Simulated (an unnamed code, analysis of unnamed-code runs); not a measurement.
# Migration in Li2O (Fm-3m): H transfer from O to O, charge +1, part 2 of 5

Wanted: path and barrier of a jump of H in Li2O (Fm-3m) at charge +1. The case: H transfer from O to O, in a cell of 81 host atoms with 1 H put in.

unnamed code; plane-wave PAW DFT, PBEsol; nudged elastic band between two relaxed defect structures at fixed charge in a uniform background; PAW set soft_1.

So far: The structure; Relaxation of the start point, charge +1.

### 3. Relaxation of the end point, charge +1

Level of this step: plane-wave PAW DFT, PBEsol; relaxation of all atoms of a defect supercell at fixed charge in a uniform background; PAW set soft_1 (unnamed code).

The end point is relaxed in the same cell and settings, so that the two energies compare. Atoms more than 3.2 Å from the middle of the hop start where the first relaxation left them, the nearer ones on or close to their ideal places, with small random displacements.

qp1.end/input.yaml

```yaml
crystal:
  lattice:
    - [0.0, 6.86718926, 6.86718926]
    - [6.86718926, 0.0, 6.86718926]
    - [6.86718926, 6.86718926, 0.0]
  atoms:
    - { symbol: Li, position: [0.24959953, 0.25032418, 0.25000214] }
    - { symbol: Li, position: [0.08350021, 0.08203144, 0.08380097] }
[... 4 atom lines left out ...]
    - { symbol: Li, position: [0.25, 0.25, 0.91666667] }
[... 5 atom lines left out ...]
    - { symbol: Li, position: [0.25, 0.58333333, 0.58333333] }
[... 17 atom lines left out ...]
    - { symbol: Li, position: [0.58333333, 0.25, 0.58333333] }
[... 2 atom lines left out ...]
    - { symbol: Li, position: [0.58333333, 0.25, 0.91666667] }
    - { symbol: Li, position: [0.41666667, 0.08333333, 0.75] }
[... 4 atom lines left out ...]
    - { symbol: Li, position: [0.58333333, 0.58333333, 0.58333333] }
[... 3 atom lines left out ...]
    - { symbol: Li, position: [0.41666667, 0.41666667, 0.75] }
    - { symbol: O, position: [0.33333333, 0.33333333, 0.66666667] }
[... 16 atom lines left out ...]
    - { symbol: Li, position: [0.75, 0.08333333, 0.75] }
[... 5 atom lines left out ...]
    - { symbol: Li, position: [0.75, 0.41666667, 0.41666667] }
[... 3 atom lines left out ...]
    - { symbol: O, position: [0.66666667, 0.33333333, 0.66666667] }
[... 9 atom lines left out ...]
    - { symbol: H, position: [0.43463, 0.333333, 0.666667] }
total_charge: 1
basis:
  ecutwfc: 420
  xc_grid: 2
hamiltonian:
  xc: pbesol
  pseudopotentials: { kind: paw, paw: { folder: soft_1 }, xc_functional: pbe }
kpoints:
  mp_grid: { grid: [1, 1, 1], shift: [0.25, 0.25, 0.25] }
scf:
  occupations: { method: fixed }
  max_iter: 150
output:
  forces: true
relax:
  f_tol: 0.02
  max_steps: 70
  random_displacement: { amplitude: 0.01, seed: 4771 }
```

Started as:

```
dft run input.yaml --threads 4 --pin off --max-ram 8478MiB --backend cpu --events-out ev --progress --plain --runs-dir out
```

Numbers of over 12 decimals in the logs are rounded to 6 here.

The program printed:

```text
[...]
Crystal: 82 atoms, lattice volume = 647.690 Å³
Basis set: ecut = 420 eV, 12627 PW (Γ), exchange–correlation on 144×144×144 points (8 copies of the dense FFT grid, shifted against one another)
Bands: 244, of which v1, the nominal top of the filled ones, is band 162 counted from 1 (161 counted from 0)
Symmetry: 1 space group operations
k-points: 1
[...]
SCF iter   1: F=—  HF=-26203.755654 eV  |F-HF|=—  |Δ(HF+E_count)|=         —  Δρ=5.20e-2  dr2=1.36e1  ethr=3.10e-3  ⟨swp⟩=4.0  Hψ=744  notcnv=0  defer=77
[...]
SCF iter   8: F=-26204.289256 eV  HF=-26204.289254 eV  |F-HF|=2.20e-6  |Δ(HF+E_count)|=   7.73e-6  Δρ=4.92e-5  dr2=9.85e-6  ethr=3.09e-9  ⟨swp⟩=2.0  Hψ=650  notcnv=0
SCF 1 converged in 8 iterations: F = -26204.289256 eV  dr2 = 9.85e-6
[...]
max |Σ_I F_I| component: 6.84e-5 eV/Å
--- Relaxed structure (19 steps of the walk, 19 accepted, 0 SCFs on fresh bases) ---
  F+E_penalty+E_count = -26206.41624071 eV   max|allowed force component| = 7.580e-3 eV/Å
  atoms:
    - { symbol: Li, position: [0.249651, 0.250897, 0.249228] }
    - { symbol: Li, position: [0.078403, 0.080493, 0.085383] }
[...]
- { symbol: Li, position: [0.232806, 0.244582, 0.945003] }
[...]
- { symbol: Li, position: [0.613275, 0.244569, 0.564557] }
[...]
- { symbol: Li, position: [0.586157, 0.247228, 0.917950] }
    - { symbol: Li, position: [0.422737, 0.056392, 0.754379] }
[...]
- { symbol: Li, position: [0.587666, 0.589967, 0.575624] }
    [... 3 atoms left out ...]
    - { symbol: Li, position: [0.423877, 0.436183, 0.755519] }
    - { symbol: O, position: [0.335110, 0.332480, 0.666777] }
    [... 16 atoms left out ...]
    - { symbol: Li, position: [0.751830, 0.082077, 0.751986] }
    [... 9 atoms left out ...]
    - { symbol: O, position: [0.664324, 0.335129, 0.664751] }
    [... 9 atoms left out ...]
    - { symbol: H, position: [0.406488, 0.264376, 0.738217] }
[key lines of the parts left out:]
SCF converged after 5 iterations
Free energy (F): -26206.416241 eV
Fermi energy:    2.968722 eV
```

It took 2.1 min on 4 threads of Arm Neoverse V1, shared host; peak memory 1.1 GiB.

The steps of the relaxation:

| step | energy less that of the first step (eV) | largest force component (eV/Å) |
| --- | --- | --- |
| 1 | 0.0000 | 3.8689 |
| 2 | -1.2456 | 2.2742 |
| 3 | -1.8353 | 1.8893 |
| 4 | -2.0350 | 0.4703 |
| 5 | -2.0682 | 0.2256 |
| 6 | -2.0827 | 0.0378 |
| 7 | -2.0836 | 0.0122 |
| 8 | -2.0837 | 0.0302 |
| 9 | -2.0840 | 0.0102 |
| 10 | -2.0840 | 0.0080 |
| 11 | -2.0841 | 0.0096 |
| 12 | -2.0845 | 0.0341 |
| 13 | -2.0846 | 0.2114 |
| 14 | -2.0999 | 0.0845 |
| 15 | -2.1033 | 0.1497 |
| 16 | -2.1219 | 0.2971 |
| 17 | -2.1270 | 0.0210 |
| 18 | -2.1270 | 0.0238 |
| 19 | -2.1270 | 0.0076 |

The atoms that moved most (Å, from the sites as typed, ahead of the random displacement):

| atom | dx | dy | dz | length |
| --- | --- | --- | --- | --- |
| H82 | 0.019 | 0.297 | -0.667 | 0.731 |
| Li44 | 0.173 | 0.087 | 0.183 | 0.267 |
| Li31 | -0.165 | 0.076 | 0.168 | 0.247 |
| Li7 | 0.159 | 0.076 | -0.156 | 0.235 |
| Li35 | -0.154 | 0.071 | -0.144 | 0.222 |
| Li41 | -0.056 | -0.028 | 0.067 | 0.092 |
| Li13 | 0.054 | -0.028 | 0.063 | 0.088 |
| Li71 | -0.055 | -0.062 | -0.012 | 0.084 |

Neighbours of H82 at the end:

| atom | distance (Å) |
| --- | --- |
| O45 | 0.981 |
| Li44 | 1.852 |
| Li31 | 1.862 |
| Li7 | 1.862 |
| Li35 | 1.876 |
| O39 | 2.587 |
| O72 | 2.587 |
| O30 | 2.624 |
| O63 | 2.624 |

Numbers from this step:

```yaml
free_energy: -26206.4162 eV
r_m_s_move_of_the_farther_half_of_the_atoms: 0.02048 Å
largest_move_from_the_ideal_geometry_of_this_structure_a_common_shift_of_the_far_atoms_taken_out: 0.7406 Å
```

The relaxation gained 2.127 eV and ended with a largest force component of 0.0076 eV/Å. The end lies within 1 meV of the start.

[end of part 2 of 5]

[Logs are printed without paths, hosts, clocks, repeated set-up lines and the standing remarks that a program may print on its own settings, such as how far it seeks lower states.]

[Hosts, paths, dates, database ids (printed as entryN), source tags and the programs' standing remarks are cut or masked in the printed files.]
